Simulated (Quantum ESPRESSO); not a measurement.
# Cu3N: valence-band photoemission, part 18 of 20

What would valence photoemission of Cu3N look like, and what sets its shape?

Quantum ESPRESSO 7.5; DFT, PBEsol, plane waves, ultrasoft GBRV pseudopotentials, scalar-relativistic (the session's first sound run).

So far. Step 10 (With LDA: self-consistent run): The run ends at a pressure of -7.97 GPa. Step 14 (A coarser DOS mesh: self-consistent run): The run ends at a pressure of -4.01 GPa.

The database entry behind the starting cell differs from later determinations by our own check (0.1 to 0.3 % short, probably kX units), so it need not match the best structure at ambient conditions.

**19. Projected DOS and spectra**

Level of this step: DFT, PBEsol, plane waves, ultrasoft GBRV pseudopotentials, scalar-relativistic; changed: ecutwfc = 24, mixing_beta = 0.7, mixing_mode = "local-TF" (Quantum ESPRESSO).

projwfc.x splits the states by atom and shell, which the spectra need, since each shell has its own cross section.

Contents of projwfc.in:

```
&projwfc
  prefix = 'pes'
  outdir = './tmp'
  filpdos = 'pes'
  ngauss = 0
  degauss = 0.00735
  DeltaE = 0.05
  Emin = -19.12
  Emax = 22.88
/
```

On the command line:

```console
$ OMP_NUM_THREADS=1 mpirun -n 4 projwfc.x -nk 4 -in projwfc.in > projwfc.out
```

The program printed:

```text
[banner, memory and clock lines left out]
Program PROJWFC v.7.5 starts

          URL

     ./tmp/pes.save/

     IMPORTANT: XC functional enforced from input :
     Exchange-correlation= PBESOL
                           (   1   4  10   8   0   0   0)
     Any further DFT definition will be discarded
     Please, verify this is what you really want

     G-vector sticks info

     Check: negative core charge=   -0.000029

     Gaussian broadening (read from input): ngauss,degauss=   0    0.007350

     Calling projwave ....

  Problem Sizes
  natomwfc =           43
  nbnd     =           44
  nkstot   =          252
  npwx     =          756
  nkb      =           62

     Atomic states used for projection
     (read from pseudopotential files):

     state #   1: atom   1 (Cu ), wfc  1 (l=0 m= 1)
     state #   2: atom   1 (Cu ), wfc  2 (l=1 m= 1)
     state #   3: atom   1 (Cu ), wfc  2 (l=1 m= 2)
     state #   4: atom   1 (Cu ), wfc  2 (l=1 m= 3)
     state #   5: atom   1 (Cu ), wfc  3 (l=2 m= 1)
     state #   6: atom   1 (Cu ), wfc  3 (l=2 m= 2)
     state #   7: atom   1 (Cu ), wfc  3 (l=2 m= 3)
     state #   8: atom   1 (Cu ), wfc  3 (l=2 m= 4)
     state #   9: atom   1 (Cu ), wfc  3 (l=2 m= 5)
     state #  10: atom   1 (Cu ), wfc  4 (l=0 m= 1)
     state #  11: atom   1 (Cu ), wfc  5 (l=1 m= 1)
     state #  12: atom   1 (Cu ), wfc  5 (l=1 m= 2)
     state #  13: atom   1 (Cu ), wfc  5 (l=1 m= 3)
     state #  14: atom   2 (Cu1), wfc  1 (l=0 m= 1)
     state #  15: atom   2 (Cu1), wfc  2 (l=1 m= 1)
     state #  16: atom   2 (Cu1), wfc  2 (l=1 m= 2)
     state #  17: atom   2 (Cu1), wfc  2 (l=1 m= 3)
     state #  18: atom   2 (Cu1), wfc  3 (l=2 m= 1)
     state #  19: atom   2 (Cu1), wfc  3 (l=2 m= 2)
     state #  20: atom   2 (Cu1), wfc  3 (l=2 m= 3)
     state #  21: atom   2 (Cu1), wfc  3 (l=2 m= 4)
     state #  22: atom   2 (Cu1), wfc  3 (l=2 m= 5)
     state #  23: atom   2 (Cu1), wfc  4 (l=0 m= 1)
     state #  24: atom   2 (Cu1), wfc  5 (l=1 m= 1)
     state #  25: atom   2 (Cu1), wfc  5 (l=1 m= 2)
     state #  26: atom   2 (Cu1), wfc  5 (l=1 m= 3)
     state #  27: atom   3 (Cu ), wfc  1 (l=0 m= 1)
     state #  28: atom   3 (Cu ), wfc  2 (l=1 m= 1)
     state #  29: atom   3 (Cu ), wfc  2 (l=1 m= 2)
     state #  30: atom   3 (Cu ), wfc  2 (l=1 m= 3)
     state #  31: atom   3 (Cu ), wfc  3 (l=2 m= 1)
     state #  32: atom   3 (Cu ), wfc  3 (l=2 m= 2)
     state #  33: atom   3 (Cu ), wfc  3 (l=2 m= 3)
     state #  34: atom   3 (Cu ), wfc  3 (l=2 m= 4)
     state #  35: atom   3 (Cu ), wfc  3 (l=2 m= 5)
     state #  36: atom   3 (Cu ), wfc  4 (l=0 m= 1)
     state #  37: atom   3 (Cu ), wfc  5 (l=1 m= 1)
     state #  38: atom   3 (Cu ), wfc  5 (l=1 m= 2)
     state #  39: atom   3 (Cu ), wfc  5 (l=1 m= 3)
     state #  40: atom   4 (N  ), wfc  1 (l=0 m= 1)
     state #  41: atom   4 (N  ), wfc  2 (l=1 m= 1)
     state #  42: atom   4 (N  ), wfc  2 (l=1 m= 2)
     state #  43: atom   4 (N  ), wfc  2 (l=1 m= 3)

 k =   0.0000000000  0.0000000000  0.0000000000
==== e(   1) =  -102.68213 eV ====
     psi = 0.666*[#  14]+0.166*[#   1]+0.166*[#  27]+0.001*[#  23]
    |psi|^2 = 1.000
==== e(   2) =  -102.68211 eV ====
     psi = 0.499*[#   1]+0.499*[#  27]
    |psi|^2 = 1.000
==== e(   3) =  -102.64727 eV ====
     psi = 0.331*[#   1]+0.331*[#  27]+0.330*[#  14]+0.002*[#  10]+0.002*[#  23]
          +0.002*[#  36]+0.002*[#  40]
    |psi|^2 = 1.000
==== e(   4) =   -60.21297 eV ====
     psi = 0.957*[#  17]+0.019*[#   4]+0.019*[#  30]+0.004*[#  43]
    |psi|^2 = 1.000
==== e(   5) =   -60.21295 eV ====
     psi = 0.478*[#   2]+0.478*[#  29]+0.009*[#   3]+0.009*[#  15]+0.009*[#  16]
          +0.009*[#  28]+0.002*[#  41]+0.002*[#  42]
    |psi|^2 = 1.000
==== e(   6) =   -60.21295 eV ====
     psi = 0.478*[#   2]+0.478*[#  29]+0.009*[#   3]+0.009*[#  15]+0.009*[#  16]
          +0.009*[#  28]+0.002*[#  41]+0.002*[#  42]
    |psi|^2 = 1.000
==== e(   7) =   -59.93585 eV ====
     psi = 0.250*[#  15]+0.250*[#  16]+0.250*[#   3]+0.250*[#  28]
    |psi|^2 = 1.000
==== e(   8) =   -59.93585 eV ====
     psi = 0.250*[#  15]+0.250*[#  16]+0.250*[#   3]+0.250*[#  28]
    |psi|^2 = 1.000
==== e(   9) =   -59.93584 eV ====
     psi = 0.500*[#   4]+0.500*[#  30]
    |psi|^2 = 1.000
==== e(  10) =   -59.88640 eV ====
     psi = 0.240*[#   3]+0.240*[#  28]+0.240*[#  15]+0.240*[#  16]+0.019*[#   2]
          +0.019*[#  29]+0.001*[#  11]+0.001*[#  38]
    |psi|^2 = 1.000
==== e(  11) =   -59.88640 eV ====
     psi = 0.240*[#   3]+0.240*[#  28]+0.240*[#  15]+0.240*[#  16]+0.019*[#   2]
          +0.019*[#  29]+0.001*[#  11]+0.001*[#  38]
    |psi|^2 = 1.000
==== e(  12) =   -59.88639 eV ====
     psi = 0.480*[#   4]+0.480*[#  30]+0.037*[#  17]+0.002*[#  26]
    |psi|^2 = 1.000
==== e(  13) =    -6.16814 eV ====
     psi = 0.665*[#  40]+0.080*[#  10]+0.080*[#  23]+0.080*[#  36]+0.029*[#   5]
          +0.022*[#  21]+0.022*[#  34]+0.007*[#  18]+0.007*[#  31]+0.002*[#   1]
          +0.002*[#  14]+0.002*[#  27]
    |psi|^2 = 0.999
==== e(  14) =     5.50533 eV ====
     psi = 0.186*[#  10]+0.186*[#  23]+0.186*[#  36]+0.124*[#   5]+0.093*[#  21]
          +0.093*[#  34]+0.050*[#  40]+0.031*[#  18]+0.031*[#  31]
    |psi|^2 = 0.981
==== e(  15) =     5.85577 eV ====
     psi = 0.701*[#  43]+0.195*[#  26]+0.049*[#  13]+0.049*[#  39]+0.003*[#  17]

    |psi|^2 = 0.999
==== e(  16) =     5.85577 eV ====
     psi = 0.350*[#  41]+0.350*[#  42]+0.097*[#  11]+0.097*[#  38]+0.025*[#  12]
          +0.025*[#  24]+0.025*[#  25]+0.025*[#  37]+0.002*[#   2]+0.002*[#  29]

    |psi|^2 = 0.999
[...]
psi = 0.350*[#  41]+0.350*[#  42]+0.097*[#  11]+0.097*[#  38]+0.025*[#  12]
          +0.025*[#  24]+0.025*[#  25]+0.025*[#  37]+0.002*[#   2]+0.002*[#  29]

[...]
psi = 0.363*[#  18]+0.202*[#  34]+0.121*[#   8]+0.121*[#  21]+0.102*[#   5]
          +0.029*[#  10]+0.029*[#  36]+0.020*[#  31]
[...]
psi = 0.377*[#  31]+0.363*[#   8]+0.102*[#  21]+0.039*[#  23]+0.034*[#   5]
          +0.034*[#  18]+0.020*[#  34]+0.010*[#  10]+0.010*[#  36]
[...]
psi = 0.207*[#   7]+0.207*[#  20]+0.207*[#  22]+0.207*[#  35]+0.079*[#   9]
          +0.079*[#  33]
[...]
psi = 0.207*[#   7]+0.207*[#  20]+0.207*[#  22]+0.207*[#  35]+0.079*[#   9]
          +0.079*[#  33]
[...]
psi = 0.413*[#   6]+0.413*[#  32]+0.158*[#  19]
[...]
psi = 0.397*[#  21]+0.221*[#  34]+0.132*[#   5]+0.132*[#  18]+0.097*[#   8]
          +0.008*[#  31]+0.007*[#  23]+0.002*[#  10]+0.002*[#  36]
[...]
psi = 0.397*[#   5]+0.221*[#  31]+0.208*[#  34]+0.097*[#  18]+0.032*[#   8]
[...]
+0.012*[#  10]+0.012*[#  36]
[...]
+0.003*[#  32]+0.002*[#  11]+0.002*[#  38]+0.001*[#  19]
[...]
+0.002*[#  43]
[...]
+0.008*[#  36]+0.006*[#  41]+0.006*[#  42]
[...]
+0.001*[#  33]
[...]
+0.002*[#  19]
[...]
k =   0.0000000000  0.0000000000  0.2000000000
[...]
psi = 0.499*[#  14]+0.250*[#   1]+0.250*[#  27]
[...]
psi = 0.499*[#   4]+0.499*[#  30]+0.001*[#  17]
[...]
+0.006*[#  31]+0.002*[#  14]+0.002*[#   1]+0.002*[#  27]
[...]
+0.010*[#  31]+0.006*[#  18]+0.002*[#   1]+0.002*[#  27]
[...]
+0.033*[#  39]+0.003*[#  17]
[...]
+0.001*[#   2]+0.001*[#  29]
[...]
+0.037*[#  31]+0.003*[#  23]+0.001*[#  10]+0.001*[#  36]
[...]
+0.004*[#  35]+0.002*[#  43]
[...]
+0.006*[#  11]+0.006*[#  38]+0.002*[#  24]+0.002*[#  25]
[...]
+0.007*[#  34]+0.003*[#  21]
[...]
+0.034*[#  10]+0.034*[#  36]+0.003*[#   8]+0.002*[#  31]
[...]
k =   0.0000000000  0.0000000000  0.3000000000
[...]
psi = 0.498*[#   4]+0.498*[#  30]+0.003*[#  17]
[...]
+0.005*[#  31]+0.003*[#  14]+0.002*[#   1]+0.002*[#  27]
[...]
k =   0.0000000000  0.0000000000  0.4000000000
[...]
psi = 0.499*[#   4]+0.499*[#  30]+0.003*[#  17]
[...]
k =   0.0000000000  0.0000000000 -0.5000000000
[...]
psi = 0.499*[#   2]+0.499*[#  29]
[...]
psi = 0.500*[#   4]+0.500*[#  30]
[...]
psi = 0.500*[#   3]+0.500*[#  28]
[...]
psi = 0.498*[#   9]+0.498*[#  33]
[...]
psi = 0.708*[#  19]+0.144*[#   6]+0.144*[#  32]
[...]
psi = 0.016*[#  13]+0.016*[#  39]
[...]
psi = 0.016*[#  12]+0.016*[#  37]
[...]
k =   0.0000000000  0.1000000000  0.1000000000
[...]
psi = 0.395*[#   1]+0.395*[#  27]+0.207*[#  14]
[...]
psi = 0.497*[#  14]+0.249*[#   1]+0.249*[#  27]
[...]
k =   0.0000000000  0.1000000000  0.2000000000
[...]
psi = 0.358*[#   1]+0.358*[#  27]+0.277*[#  14]
[...]
psi = 0.401*[#  14]+0.298*[#   1]+0.298*[#  27]
[...]
k =   0.0000000000  0.1000000000  0.3000000000
[...]
k =   0.0000000000  0.1000000000  0.4000000000
[...]
psi = 0.330*[#  18]+0.248*
[... cut ...]
 eV ====
[...]
k =  -0.5000000000  0.2000000000 -0.5000000000
[...]
psi = 0.299*[#   4]+0.299*[#  30]+0.201*[#  15]+0.201*[#  16]
[...]
psi = 0.299*[#   4]+0.299*[#  30]+0.201*[#  15]+0.201*[#  16]
[...]
psi = 0.299*[#  15]+0.299*[#  16]+0.201*[#   4]+0.201*[#  30]
[...]
psi = 0.299*[#  15]+0.299*[#  16]+0.201*[#   4]+0.201*[#  30]
[...]
psi = 0.499*[#   3]+0.499*[#  28]+0.001*[#  12]+0.001*[#  37]
[...]
psi = 0.343*[#  18]+0.269*[#   7]+0.269*[#  35]+0.114*[#  21]
[...]
+0.007*[#  39]+0.001*[#  10]+0.001*[#  36]
[...]
psi = 0.402*[#  18]+0.230*[#   7]+0.230*[#  35]+0.134*[#  21]
[...]
psi = 0.499*[#   9]+0.499*[#  33]
[...]
+0.008*[#  22]
[...]
+0.008*[#   8]+0.003*[#   6]+0.003*[#  32]+0.001*[#  31]
[...]
+0.008*[#   8]+0.003*[#   6]+0.003*[#  32]+0.001*[#  31]
[...]
+0.033*[#  11]+0.033*[#  38]+0.011*[#  18]
[...]
+0.002*[#  27]+0.002*[#   8]+0.002*[#  20]+0.002*[#  22]
[...]
+0.002*[#  27]+0.002*[#   8]+0.002*[#  20]+0.002*[#  22]
[...]
psi = 0.001*[#   9]+0.001*[#  33]
[...]
psi = 0.460*[#  11]+0.460*[#  38]+0.003*[#  18]
[...]
k =   0.3000000000  0.4000000000  0.3000000000
[...]
+0.001*[#  13]+0.001*[#  39]+0.001*[#  41]+0.001*[#  42]
[...]
psi = 0.495*[#   1]+0.495*[#  27]+0.002*[#  41]+0.002*[#  42]
[...]
+0.001*[#  42]
[...]
+0.001*[#  28]
[...]
+0.002*[#  15]+0.002*[#  16]
[...]
+0.124*[#  30]+0.006*[#  17]
[...]
+0.066*[#  30]+0.003*[#  17]
[...]
+0.020*[#  28]
[...]
+0.050*[#  30]+0.004*[#   2]+0.004*[#  29]
[...]
+0.057*[#  16]
[...]
+0.001*[#  29]+0.001*[#  41]+0.001*[#  42]
[...]
+0.002*[#  41]+0.002*[#  42]+0.001*[#   5]+0.001*[#  34]
[...]
+0.003*[#  24]+0.003*[#  25]+0.002*[#   1]+0.002*[#  27]
[...]
+0.001*[#   1]+0.001*[#  27]
[...]
+0.002*[#  43]+0.002*[#  26]
[...]
+0.001*[#   9]+0.001*[#  33]
[...]
+0.002*[#   6]+0.002*[#  32]
[...]
+0.001*[#  42]
[...]
psi = 0.560*[#  18]+0.187*[#  21]+0.040*[#  20]+0.040*[#  22]+0.024*[#   8]
[...]
+0.005*[#  32]+0.002*[#  34]+0.001*[#   5]
    |psi|^2 = 0.997
==== e(  24) =     8.19099 eV ====
     psi = 0.250*[#   6]+0.250*[#  32]+0.118*[#  20]+0.118*[#  22]+0.104*[#   8]
[...]
+0.002*[#  37]
    |psi|^2 = 0.997
==== e(  25) =     8.22253 eV ====
     psi = 0.323*[#   8]+0.176*[#  31]+0.168*[#  34]+0.119*[#  20]+0.119*[#  22]
[...]
+0.002*[#  37]+0.001*[#  41]+0.001*[#  42]
    |psi|^2 = 0.995
==== e(  26) =     8.45943 eV ====
     psi = 0.684*[#  19]+0.075*[#   9]+0.075*[#  33]+0.023*[#   7]+0.023*[#  35]
[...]
+0.001*[#  20]+0.001*[#  22]
    |psi|^2 = 0.997
==== e(  27) =     8.50780 eV ====
     psi = 0.398*[#   9]+0.398*[#  33]+0.059*[#  18]+0.046*[#   7]+0.046*[#  35]
[...]
+0.002*[#  32]
    |psi|^2 = 0.997
==== e(  28) =     8.68108 eV ====
     psi = 0.337*[#   8]+0.246*[#  31]+0.092*[#  34]+0.055*[#  18]+0.050*[#   6]
[...]
+0.018*[#  21]+0.015*[#   7]+0.015*[#  35]
    |psi|^2 = 0.998
==== e(  29) =     8.86418 eV ====
     psi = 0.113*[#   7]+0.113*[#  35]+0.096*[#  20]+0.096*[#  22]+0.095*[#   9]
          +0.095*[#  33]+0.047*[#  13]+0.047*[#  39]+0.033*[#  24]+0.033*[#  25]
          +0.031*[#  23]+0.028*[#  19]+0.020*[#  21]+0.018*[#   6]+0.018*[#  32]
          +0.017*[#  12]+0.017*[#  37]+0.012*[#  10]+0.012*[#  36]+0.011*[#  43]
          +0.008*[#  41]+0.008*[#  42]+0.007*[#  18]+0.005*[#   8]+0.005*[#  34]
          +0.004*[#  40]+0.002*[#  31]+0.001*[#   5]
    |psi|^2 = 0.996
==== e(  30) =     9.88592 eV ====
     psi = 0.125*[#  20]+0.125*[#  22]+0.085*[#   7]+0.085*[#  35]+0.077*[#  34]
          +0.045*[#   8]+0.045*[#  21]+0.039*[#   5]+0.035*[#  43]+0.034*[#  12]
          +0.034*[#  37]+0.030*[#  23]+0.029*[#  10]+0.029*[#  36]+0.029*[#  41]
          +0.029*[#  42]+0.018*[#  13]+0.018*[#  39]+0.015*[#   6]+0.015*[#  32]
          +0.015*[#  18]+0.009*[#  26]+0.007*[#  31]+0.007*[#  19]+0.005*[#   9]
          +0.005*[#  33]+0.002*[#  24]+0.002*[#  25]+0.001*[#  40]
    |psi|^2 = 0.998
==== e(  31) =    10.36361 eV ====
     psi = 0.116*[#  2
```

Wall time 2.8 s (4 MPI ranks of Intel Xeon Platinum 8488C (Sapphire Rapids), shared host); 11 s of CPU time.

The run finished with changed settings (ecutwfc = 24, mixing_beta = 0.7 and mixing_mode = "local-TF"); it serves as a test.

Side by side:

| quantity | this run | sound run | difference |
| --- | --- | --- | --- |
| share of occupied states in no projected shell (of the occupied states in the window) | 0.0044 | 0.0083 | -0.0039 |

(Part 18 of 20 ends here.)

[Logs are printed without paths, hosts, clocks, repeated set-up lines and the standing remarks that a program may print on its own settings, such as how far it seeks lower states.]

[Hosts, paths, dates, database ids (printed as entryN), source tags and the programs' standing remarks are cut or masked in the printed files.]

[Maps of the electrostatic potential energy from the unnamed code leave out the sawtooth potential of an applied field or a dipole correction, so their vacuum need not be flat; work functions include it.]

[Peak lists hold at most the 14 tallest peaks of each spectrum; further lines can be left out.]
